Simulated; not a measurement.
# Bands by layer and vacuum level of bilayer T-GeI2, part 2 of 3

Wanted: the bands by layer, the work function or ionisation potential, and valence spectra of bilayer T-GeI2.

DFT, PBEsol, plane-wave PAW, default files, scalar-relativistic (the session's first sound run).

So far, gap on the k-mesh (eV): step 3 (relaxation) 1.95.

## (4) Bands by layer

This is the main run. States are solved along the surface zone's path and weighed by where they lie along the normal, since photoemission sees the top layers.

Contents of input.yaml:

```yaml
crystal:
  lattice:
    - [4.1300000002, 0.0, 0.0]
    - [-2.0650000001, 3.5766849178, 0.0]
    - [0.0, 0.0, 25.185]
  atoms:
    - { symbol: I, position: [0.3333333333, 0.6666666667, 0.7004005678] }
    - { symbol: Ge, position: [0.0, 0.0, 0.6310210216] }
    - { symbol: I, position: [0.6666666667, 0.3333333333, 0.5616307522] }
    - { symbol: I, position: [0.3333333333, 0.6666666667, 0.4383692478] }
    - { symbol: Ge, position: [0.0, 0.0, 0.3689789784] }
    - { symbol: I, position: [0.6666666667, 0.3333333333, 0.2995994322] }
kpoints:
  mp_grid: { grid: [6, 6, 1] }
scf:
  occupations: { method: fermi_dirac, width: 0.02 }
  n_extra_bands: 12
hamiltonian:
  xc: pbesol
  pseudopotentials: { kind: paw }
output:
  forces: true
  write_potential: true
  volumetric_format: []
  efg: { contact_densities: true }
  dos:
    projected: true
    de: 0.05
    e_range: [-30, 12]
    method: { smearing: { sigma: 0.12, scheme: gaussian } }
  eigenstates:
    kpoints:
      - [0.33333333, 0.33333333, 0.0]
      - [0.31666667, 0.31666667, 0.0]
      - [0.3, 0.3, 0.0]
      - [0.28333333, 0.28333333, 0.0]
      - [0.26666667, 0.26666667, 0.0]
      - [0.25, 0.25, 0.0]
      # [... 40 more points ...]
      - [0.36666667, 0.26666667, 0.0]
      - [0.35, 0.3, 0.0]
    e_range: [-8.0, 6.0]
    unfold:
      supercell_matrix: [[1, 0, 0], [0, 1, 0], [0, 0, 1]]
      layers:
        axis: 3
        edges: [0.140775, 0.403674, 0.403774, 0.596226, 0.596326, 0.859224]
```

Run with:

```sh
$ dft run input.yaml --threads 4 --pin off --max-ram 12288MiB --backend cpu --events-out ev --progress --plain --runs-dir out
```

Numbers of over 12 decimals in the logs are rounded to 6 here.

The program printed:

```text
[...]
I: output.efg is read without spin–orbit coupling, which moves field gradients at and beside such atoms by some per cent and up to a factor of two; PAW files take it under magnetization.noncollinear and magnetization.spin_orbit
[...]
Crystal: 6 atoms, lattice volume = 372.025 Å³
Basis set: ecut = 420 eV, 7189 PW (Γ), exchange–correlation on 60×60×360 points (8 copies of the dense FFT grid, shifted against one another)
Bands: 60, of which v1, the nominal top of the filled ones, is band 48 counted from 1 (47 counted from 0)
Symmetry: 12 space group operations
[...]
k-points: 7 of 36
[...]
SCF iter   1: F=—  HF=-38238.080202 eV  |F-HF|=—  |Δ(HF+E_count)|=         —  Δρ=1.28e-3  dr2=1.42e-2  ethr=1.77e-3  ⟨swp⟩=11.1  Hψ=1987  notcnv=0
[...]
SCF iter   8: F=-38238.075798 eV  HF=-38238.075798 eV  |F-HF|=3.84e-8  |Δ(HF+E_count)|=   7.92e-7  Δρ=3.21e-6  dr2=7.16e-8  ethr=1.04e-10  ⟨swp⟩=18.4  Hψ=3557  notcnv=0
SCF 1 converged in 8 iterations: F = -38238.075798 eV  dr2 = 7.16e-8
[...]
WARN: The input density's exchange-correlation potential varies sharply where the density is thin. Do not read a vacuum level from v_tot or v_xc, or from such a field of the output density. On a cell that repeats whose density bears no net charge and no dipole along the vacuum's axis use v_es (v_loc + v_h of the components); under efield.dipole_correction with no amplitude use v_es + v_field, which holds any external [...]
SCF converged after 8 iterations
Free energy (F): -38238.075798 eV
[...]
Internal energy: -38238.075798 eV  (E = F + TS)
E sigma→0 (E₀):  -38238.075798 eV
Fermi energy:    1.947191 eV
[...]
--- Forces (eV/Å), atoms counted from 1 ---
  atom   1  I      0.00000000    -0.00000000     0.05986510
  atom   2  Ge     0.00000000     0.00000000     0.03226449
  atom   3  I      0.00000000     0.00000000     0.03690734
  atom   4  I      0.00000000    -0.00000000    -0.03690734
  atom   5  Ge    -0.00000000    -0.00000000    -0.03226449
  atom   6  I      0.00000000     0.00000000    -0.05986510
  max |Σ_I F_I| component: 1.39e-17 eV/Å
--- PAW observables at the nuclei: V_zz in 10²¹ V/m², potentials from the cell's mean, atoms counted from 1 ---
  atom   1  I  V_zz =    +2.697284   η = 0.0000   by run symmetry: allowed
            electrostatic potential = -8881.440228 V   contact ρ = 1601692.388437 e/Å³
  atom   2  Ge V_zz =    +0.311250   η = 0.0000   by run symmetry: allowed
            electrostatic potential = -4313.723517 V   contact ρ = 209914.919696 e/Å³
  atom   3  I  V_zz =    +3.587809   η = 0.0000   by run symmetry: allowed
            electrostatic potential = -8881.401979 V   contact ρ = 1601695.947118 e/Å³
  atom   4  I  V_zz =    +3.587809   η = 0.0000   by run symmetry: allowed
            electrostatic potential = -8881.401979 V   contact ρ = 1601695.947118 e/Å³
  atom   5  Ge V_zz =    +0.311250   η = 0.0000   by run symmetry: allowed
            electrostatic potential = -4313.723517 V   contact ρ = 209914.919696 e/Å³
  atom   6  I  V_zz =    +2.697284   η = 0.0000   by run symmetry: allowed
            electrostatic potential = -8881.440228 V   contact ρ = 1601692.388437 e/Å³
--- Band table (eV; the first three rows and the last of 7) ---
  k-point 0: bands = [... 44 lower, -0.0301, -0.0301, 0.0654, 0.8575, 2.9025, 3.0751, 3.4756, 3.4756, ... 8 higher]
  k-point 1: bands = [... 44 lower, -0.1215, 0.0424, 0.7487, 0.9560, 3.2476, 3.5694, 3.7997, 3.9590, ... 8 higher]
  k-point 2: bands = [... 44 lower, -0.3672, -0.1363, 0.0110, 0.3546, 3.5438, 3.8951, 4.1517, 4.2439, ... 8 higher]
  k-point 6: bands = [... 44 lower, -0.5447, -0.5447, 0.1370, 0.6304, 4.0215, 4.0215, 4.6760, 4.7449, ... 8 higher]
```

Wall time 18 s (4 threads of Arm Neoverse V1, shared host); peak memory 1.1 GiB; 69 s of CPU time.

This step gave:

- free energy: -38238.0758 eV
- gap on the k-mesh: 1.947 eV
- zero of energy: valence-band maximum
- share of occupied states in no projected shell: 0.0036 of the occupied states in the window

A(k,E), total over k along the path and E. Zero: valence-band maximum.

Values in eV⁻¹, 12 rows by 16 columns, each cell a mean:
```
1.0 0.7 0.3 0.2 0.1 0.2 0.4 0.3 0.1 0.2 1.2 2.1 2.3 1.7 0.5 1.0
3.8 4.3 3.9 3.5 2.4 0.4 0.1 0.2 1.5 3.3 3.7 3.9 4.0 3.9 4.4 3.8
1.0 1.2 2.0 2.3 3.6 5.6 5.2 5.3 4.5 2.7 1.9 1.9 2.0 1.8 1.0 1.0
0.0 0.1 0.1 0.1 0.1 0.2 1.0 0.5 0.2 0.1 0.1 0.1 0.1 0.1 0.1 0.0
0.1 0.1 0.1 0.1 0.2 0.2 0.2 0.2 0.2 0.1 0.1 0.1 0.1 0.1 0.1 0.1
2.1 2.0 2.0 2.0 2.1 2.1 2.0 2.2 2.1 2.1 1.4 1.0 0.7 1.2 1.8 2.0
2.2 2.2 2.2 3.3 4.7 6.1 8.4 7.9 4.9 3.1 3.7 4.3 4.1 3.6 2.0 2.1
2.0 2.2 3.4 2.7 3.7 3.3 1.2 2.0 4.0 4.4 3.9 3.7 3.6 2.3 2.1 2.0
3.6 3.8 3.1 3.8 1.5 0.2 0.1 0.1 0.8 2.0 1.7 1.4 1.4 2.8 3.5 3.5
2.3 2.2 1.5 0.2 0.1 0.0 0.0 0.0 0.0 0.2 1.4 1.9 1.8 1.9 2.2 2.4
0.1 0.1 0.0 0.0 0.0 0.0 0.0 0.0 0.0 0.0 0.0 0.1 0.1 0.1 0.1 0.1
0.0 0.0 0.0 0.0 0.0 0.1 0.2 0.2 0.1 0.0 0.0 0.0 0.0 0.0 0.0 0.0
```
Columns: k along the path (Å⁻¹) from 0 to 2.40; rows upwards: E (eV) from -6.71 to 4.97.

A(k,E), top over k along the path and E. Zero: valence-band maximum.

Ten even steps from '0' (0.00 eV⁻¹) to '9' (3.57 eV⁻¹), each cell a mean:
```
000000000000000000012222210000
122200000000000000001122111121
444454320000000011222222223345
332223344410000355644554565533
001223245687877633221122110000
000000000023332210000000000000
000000000000000000000000000000
000000000000000000000000000000
000000000000000000000000000000
111112223221112221100000000001
222111000001121001221110122222
000111123558985433343333210000
223211343355356521123333333222
222233223520002345432111112332
000221134101110122222344431000
123333420000000011111111123321
654332100000000000121000001356
011100000000000000001222222110
000000000000000000000000000000
000000000000000000000000000000
000000000000000000000000000000
000000000000000000000000000000
```
Columns: k along the path (Å⁻¹) from 0 to 2.40; rows upwards: E (eV) from -6.71 to 4.97.

A(k,E), middle over k along the path and E. Zero: valence-band maximum.

Ten even steps from '0' (0.00 eV⁻¹) to '9' (4.25 eV⁻¹), each cell a mean:
```
000000000000000000012221210000
112100000000000000000112100111
322333210000000001111111112223
111111222200000232323333343221
000111122343334311111111100000
000000000012221100000000000000
000000000000000000000000000000
000000000000000000000000000000
000000000000000000000000000000
111112223221112221100000000001
222111000001111011121110122222
111122125668996555444443310000
233222453245346521123333344232
221222222420001244432111112222
000122123221112222222333321000
123222331000000012112222233321
654333200000000000221000001356
011100000000000000001222222211
000000000000000000000000000000
000000000000000000000000000000
000000000000000000000000000000
000000000000000000000000000000
```
Columns: k along the path (Å⁻¹) from 0 to 2.40; rows upwards: E (eV) from -6.71 to 4.97.

Peaks of A(k,E) at the labelled points: for each region the eleven nearest the zero at most, each over 6 % of that point's highest, and the highest may be left out; weight and spread sum the levels within three half widths or 0.3 eV, so near peaks share levels. Peaks of the spectral function, the first 40 of 95 rows:

```tsv
point	weight on	E (eV)	A (1/eV)	weight near the peak	rms spread of levels (eV)
K	total	-4.03	13.23	2	0
K	total	-3.69	18.6	4	0.095
K	total	-3.49	7.339	4	0.095
K	total	-2.13	12.76	2	0
K	total	-1.51	12.56	2	0
K	total	-0.83	6.298	1	0
K	total	-0.33	6.453	1	0
K	total	3.07	12.69	2	0
K	total	3.79	14.97	3	0.032
K	total	4.21	6.527	1	0
K	top	-4.03	3.726	0.559	0
K	top	-3.69	6.336	1.318	0.092
K	top	-3.49	2.266	1.318	0.092
K	top	-2.13	4.184	0.657	0
K	top	-1.51	3.57	0.568	0
K	top	-0.83	1.921	0.305	0
K	top	-0.33	1.917	0.297	0
K	top	3.07	4.81	0.758	0
K	top	3.79	5.615	1.1	0.032
K	top	4.21	2.113	0.322	0
K	middle	-4.03	5.772	0.88	0
K	middle	-3.71	6.105	1.363	0.101
K	middle	-3.49	2.803	1.363	0.101
K	middle	-2.13	4.386	0.686	0
K	middle	-1.51	5.411	0.864	0
K	middle	-0.83	2.454	0.389	0
K	middle	-0.33	2.617	0.406	0
K	middle	3.07	3.065	0.482	0
K	middle	3.79	3.729	0.797	0.034
K	middle	4.21	2.294	0.355	0
Γ	total	-2.55	6.447	1	0
Γ	total	-1.67	7.09	1	0
Γ	total	-1.35	16.2	6	0.113
Γ	total	-1.27	16.57	8	0.145
Γ	total	-1.09	16.97	9	0.162
Γ	total	-0.99	17.5	7	0.129
Γ	total	-0.09	6.304	1	0
Γ	total	1.95	7.019	2	0.086
Γ	total	2.11	7.071	2	0.086
Γ	total	2.53	14.06	4	0.067
```

The DOS has structure finer than the step of the table below, so its rows give means over 1 eV, whole bins alone (the curve runs from -26.2 to 6.32 eV). Peaks (eV: height): total -24.3: 88.5, -12.1: 14.0; I 5p -3.2: 5.62, -1.9: 8.69, -1.5: 9.20, -0.6: 4.32; I 5s -12.1: 13.1; Ge 4s -7.8: 5.31, -7.4: 2.77, -0.6: 1.09; Ge 4p -12.3: 0.939, -3.2: 1.86, 3.0: 6.07.

The DOS by E, zero at the valence-band maximum; means over each step; values in states/eV/cell:

```tsv
E (eV)	total	I 5p	I 5s	Ge 4s	Ge 4p	Ge 3d
-25	0.282	5.1e-5	2.7e-5	0	0	0.282
-24	19.7	0.00326	0.00167	5.6e-6	1.5e-4	19.7
-23	0	0	0	0	0	0
-22	0	0	0	0	0	0
-21	0	0	0	0	0	0
-20	0	0	0	0	0	0
-19	0	0	0	0	0	0
-18	0	0	0	0	0	0
-17	0	0	0	0	0	0
-16	0	0	0	0	0	0
-15	0	0	0	0	0	0
-14	0.00175	2.0e-5	0.00143	3.0e-4	6.6e-6	0
-13	2.06	0.0450	1.68	0.210	0.129	0
-12	5.94	0.0292	5.44	0.0729	0.389	0.00168
-11	0	0	0	0	0	0
-10	0	0	0	0	0	0
-9	0	0	0	0	0	0
-8	2.14	0.490	0.0932	1.55	2.4e-4	0
-7	1.86	0.423	0.256	1.17	4.4e-4	0
-6	1.2e-4	2.8e-5	2.4e-5	6.5e-5	0	0
-5	0.168	0.109	0.00215	1.8e-4	0.0554	0
-4	3.59	2.42	0.0561	0.0131	1.08	2.3e-4
-3	5.44	3.94	0.0795	0.0490	1.34	3.6e-4
-2	7.08	6.17	0.0481	0.0782	0.733	0.00149
-1	5.68	5.08	0.0128	0.396	0.124	0.00122
0	2.04	1.57	0.00337	0.415	0.0307	0
1	0	0	0	0	0	0
2	0.672	0.106	0.0427	8.3e-4	0.489	0
3	7.66	2.07	0.185	0.00642	4.84	0
4	3.77	1.22	0.0730	0.00229	2.08	0
5	2.45	0.0412	0.00125	0.00177	0.0306	0
```

Simulated valence spectra by photon energy, shown to 13 eV, since a deeper line would dwarf them at some energies; the 100 % can be that line's tail at the edge; this run's widths, added to any smearing of the DOS itself: Gaussian 0.2 eV, Lorentzian 0.1 eV. Intensity against binding energy, zero at the valence-band maximum; values in % of the maximum within 13 eV:

```tsv
binding energy (eV)	21.2 eV	60 eV	1486.7 eV	2150 eV	5414.7 eV
-1.0	0.750	0.662	0.517	0.490	0.374
-0.5	1.66	1.47	1.16	1.10	0.849
0.0	21.7	20.0	15.9	15.2	11.9
0.5	44.8	40.6	32.2	30.9	24.0
1.0	66.0	51.2	40.9	39.2	29.9
1.5	99.1	72.6	59.4	56.9	43.1
2.0	91.2	69.3	54.4	51.8	38.9
2.5	58.4	42.8	35.6	33.5	24.7
3.0	59.6	43.6	37.1	34.9	25.7
3.5	49.9	35.7	31.1	29.1	21.3
4.0	37.7	27.3	23.5	21.9	15.8
4.5	16.4	11.6	10.3	9.56	6.90
5.0	1.51	1.25	1.04	0.972	0.719
5.5	0.704	0.737	0.583	0.547	0.419
6.0	0.516	0.740	0.570	0.538	0.430
6.5	0.680	1.60	1.23	1.19	1.00
7.0	5.82	18.4	14.4	14.0	12.1
7.5	10.4	35.5	26.9	26.1	22.3
8.0	5.13	17.0	12.7	12.2	10.3
8.5	0.385	1.15	0.857	0.819	0.689
9.0	0.198	0.604	0.448	0.424	0.361
9.5	0.138	0.488	0.368	0.348	0.303
10.0	0.107	0.497	0.391	0.371	0.334
10.5	0.0878	0.620	0.518	0.498	0.465
11.0	0.0742	1.01	0.909	0.889	0.858
11.5	-	3.06	2.94	2.93	2.90
12.0	-	77.0	76.3	76.4	76.5
12.5	-	44.6	44.9	44.8	44.4
```

Maxima picked by a test of local sharpness, so broad peaks and shoulders can be missing; peaks within 0.45 eV of a curve's cut are left out. Valence peaks, by row:

```tsv
photon energy (eV)	binding energy (eV)	height (% of the maximum within 13 eV)	main shell	its share (%)
21.2	7.759	14.52	I 5p	99.53
21.2	4.059	39.26	I 5p	84.98
21.2	3.159	68.92	I 5p	88.83
21.2	1.859	98.81	I 5p	96.07
21.2	1.509	100	I 5p	98.59
21.2	0.5588	46.72	I 5p	98.94
60	24.26	3127	Ge 3d	100
60	12.16	100	I 5s	95.65
60	7.759	48.72	Ge 4s	74.43
60	4.059	28.28	I 5p	83.7
60	3.159	50.26	I 5p	86.65
60	1.859	74.11	I 5p	94.49
60	1.509	73.2	I 5p	95.96
60	0.5588	42.16	I 5p	78.57
1487	24.26	948.6	Ge 3d	99.99
1487	12.16	100	I 5s	96.04
1487	7.759	36.42	Ge 4s	71.3
1487	4.059	24.49	I 5p	79.41
1487	3.159	42.76	I 5p	83.4
1487	1.859	58.95	I 5p	93.06
1487	1.509	59.91	I 5p	95.81
1487	0.5588	33.49	I 5p	80.26
2150	24.26	504.6	Ge 3d	99.98
2150	12.16	100	I 5s	96.64
2150	7.759	35.18	Ge 4s	71.25
2150	4.059	22.84	I 5p	81.73
2150	3.159	40.19	I 5p	85.19
2150	1.859	56.11	I 5p	93.79
2150	1.509	57.35	I 5p	96.1
2150	0.5588	32.13	I 5p	80.33
5415	24.26	86.79	Ge 3d	99.89
5415	12.16	100	I 5s	97.99
5415	7.759	29.67	Ge 4s	72.4
5415	7.409	22.36	Ge 4s	64.36
5415	4.059	16.5	I 5p	85.99
5415	3.159	29.49	I 5p	88.23
5415	1.859	42.12	I 5p	94.86
5415	1.509	43.5	I 5p	96.29
5415	0.5588	24.93	I 5p	78.67
```

From the valence-band maximum. Planar mean, electrostatic potential against z:

```tsv
z (Å)	planar mean, electrostatic potential (eV)
0.0	5.56
0.5	5.56
1.0	5.56
1.5	5.56
2.0	5.56
2.5	5.56
3.0	5.56
3.5	5.56
4.0	5.55
4.5	5.55
5.0	5.53
5.5	5.43
6.0	5.01
6.5	3.04
7.0	-0.748
7.5	-0.766
8.0	-1.91
8.5	-1.56
9.0	-3.54
9.5	-3.91
10.0	-1.72
10.5	-2.05
11.0	-0.875
11.5	-0.963
12.0	2.27
12.5	4.47
13.0	3.60
13.5	-0.283
14.0	-0.824
14.5	-1.71
15.0	-1.62
15.5	-3.08
16.0	-4.16
16.5	-1.99
17.0	-1.94
17.5	-1.02
18.0	-0.975
18.5	1.43
19.0	4.60
19.5	5.34
20.0	5.51
20.5	5.54
21.0	5.55
21.5	5.55
22.0	5.56
22.5	5.56
23.0	5.56
23.5	5.56
24.0	5.56
24.5	5.56
25.0	5.56
```

The intensity has structure finer than the step of the table below, so its rows give means over 2 eV, whole bins alone (the curve runs from -26.2 to 1.42 eV). Peaks (eV: height): Ge K-beta valence -12.3: 22.8, -3.2: 100.0; Ge K-beta valence, E along x -12.4: 22.1, -3.2: 100; Ge K-beta valence, E along y -12.4: 22.1, -3.2: 100; Ge K-beta valence, E along z -12.2: 24.3, -3.2: 99.4; Ge L3-N1 -7.6: 99.9, -0.5: 29.2.

Shapes are the site's partial DOS without matrix elements, which overweights lines from ligand s bands. The intensity by emission energy less the core level's binding energy, zero at the valence-band maximum; means over each step; values in % of the unpolarised maximum:

```tsv
emission energy less the core level's binding energy (eV)	Ge K-beta valence	Ge K-beta valence, E along x	Ge K-beta valence, E along y	Ge K-beta valence, E along z	Ge L3-N1
-24	0.493	0.493	0.493	0.493	0.121
-22	0.636	0.635	0.635	0.639	0.159
-20	0.876	0.874	0.874	0.879	0.221
-18	1.34	1.34	1.34	1.33	0.335
-16	2.53	2.56	2.56	2.49	0.625
-14	8.51	8.76	8.76	8.00	3.51
-12	18.5	17.9	17.9	19.7	6.44
-10	7.12	6.88	6.88	7.62	5.19
-8	7.60	7.46	7.46	7.87	59.3
-6	21.3	20.7	20.7	22.5	18.2
-4	79.3	78.4	78.4	81.3	4.01
-2	71.4	72.8	72.8	68.7	9.17
0	20.3	21.4	21.4	18.0	17.9
```

Sums over each group's atoms; left-over states aren't shared out by site. Site centres, by row:

```tsv
group	element	shell	occupied states	centre of occupied part (eV)	centre up to the window's top (eV)
layer 1	I	5s	1.917	-11.83	-11.26
layer 1	I	5p	5.076	-2.306	-1.487
layer 2	Ge	4s	1.98	-6.278	-6.248
layer 2	Ge	4p	1.937	-4.298	0.6508
layer 2	Ge	3d	10	-24.27	-24.27
layer 3	I	5s	1.919	-11.85	-11.29
layer 3	I	5p	5.067	-2.394	-1.55
other layers	I	5s	3.836	-11.84	-11.28
other layers	I	5p	10.14	-2.35	-1.519
other layers	Ge	4s	1.98	-6.278	-6.248
other layers	Ge	4p	1.937	-4.298	0.6508
other layers	Ge	3d	10	-24.27	-24.27
```

Table of broadened DOS, unweighted empty DOS by E, zero at the valence-band maximum; read off at these points:

E (eV), broadened DOS, unweighted empty DOS (states/eV/cell) and a bar:
```
    -0.93       0.00 
    -0.63       0.00 
    -0.33       0.00 
    -0.03       0.00 
     0.37       0.00 
     0.67       0.00 
     0.97       0.00 
     1.27       0.00 
     1.57       0.03 
     1.87       0.26 #
     2.17       1.06 ####
     2.57       4.06 ##############
     2.87       7.44 #########################
     3.17       8.96 ##############################
     3.47       7.79 ##########################
     3.77       5.69 ###################
     4.07       3.16 ###########
     4.37       1.19 ####
     4.77       1.35 #####
     5.07       2.64 #########
     5.37       4.12 ##############
     5.47       4.27 ##############
     5.67       3.77 #############
```

The spectra weight each projected shell by its atomic cross section (Dirac–Hartree–Slater) and angular factor, for unpolarised light with the analyser at 54.7° from the beam. Broadening, on top of any smearing of the DOS itself: a Gaussian of 0.2 eV and a Lorentzian of 0.1 eV plus 0 times the binding energy (full widths), Fermi edge at 77 K. Each atom is damped by exp[−depth/(λ cos θ)], θ = 0° from the normal, λ from the universal curve. Curves are cut 10 eV under the photon energy, above any shell that the free atom's threshold puts out of reach, or at the lower edge of the window: 11.1 eV at 21.2 eV, 26.2 eV at 60 eV, 26.2 eV at 1486.7 eV, 26.2 eV at 2150 eV and 26.2 eV at 5414.7 eV. Dipole terms alone, which is rough above 3 keV; no background, satellites or final-state effects.

Share of each shell in the spectrum's area (%), by photon energy:

```tsv
shell	21.2 eV	60 eV	1486.7 eV	2150 eV	5414.7 eV
I 5s	0.0	4.6	11.2	15.9	29.9
I 5p	94.1	12.0	23.4	31.6	44.4
Ge 4s	0.0	2.6	4.5	6.1	9.7
Ge 4p	5.9	0.8	2.1	2.4	2.1
Ge 3d	0.0	80.1	58.8	44.0	14.0
```

Regions along c: top from 15.0 to 21.6 Å, middle from 10.2 to 15.0 Å.

States with weight above 0.08 nearest the zero at K of the zone, within the window kept, -7.0 to 5.0 eV (levels that the program groups as degenerate share a row):

```tsv
E (eV)	weight, total	weight, top	weight, middle
-3.71	1.00	0.27	0.47
-3.69	2.00	0.75	0.50
-3.48	1.00	0.30	0.39
-2.12	2.00	0.66	0.69
-1.50	2.00	0.57	0.86
-0.82	1.00	0.30	0.39
-0.33	1.00	0.30	0.41
3.07	2.00	0.76	0.48
3.72	1.00	0.34	0.33
3.79	2.00	0.76	0.47
```

States with weight above 0.08 nearest the zero at Γ of the zone, within the window kept, -7.0 to 5.0 eV (levels that the program groups as degenerate share a row):

```tsv
E (eV)	weight, total	weight, top	weight, middle
-1.67	1.00	0.38	0.23
-1.36	2.00	0.38	1.25
-1.26	2.00	0.68	0.64
-1.08	2.00	0.78	0.43
-0.99	2.00	0.50	1.00
-0.89	1.00	0.39	0.21
-0.10	1.00	0.30	0.41
1.95	1.00	0.35	0.30
2.12	1.00	0.33	0.34
2.52	2.00	0.80	0.40
```

States with weight above 0.08 nearest the zero at M of the zone, within the window kept, -7.0 to 5.0 eV (levels that the program groups as degenerate share a row):

```tsv
E (eV)	weight, total	weight, top	weight, middle
-2.73	1.00	0.37	0.26
-2.71	1.00	0.29	0.43
-2.57	1.00	0.35	0.30
-2.14	1.00	0.31	0.38
-1.65	1.00	0.34	0.32
-1.46	1.00	0.30	0.40
-1.37	1.00	0.32	0.37
-1.20	1.00	0.26	0.49
-0.86	1.00	0.31	0.37
2.54	1.00	0.35	0.31
```

The largest force component on a free atom is 0.060 eV/Å, a little over the usual target of 0.03 eV/Å.

(Part 2 of 3 ends here.)

[Logs are printed without paths, hosts, clocks, repeated set-up lines and the standing remarks that a program may print on its own settings, such as how far it seeks lower states.]

[Hosts, paths, dates, database ids (printed as entryN), source tags and the programs' standing remarks are cut or masked in the printed files.]

[Maps of the electrostatic potential energy from the program leave out the sawtooth potential of an applied field or a dipole correction, so their vacuum need not be flat; work functions include it.]
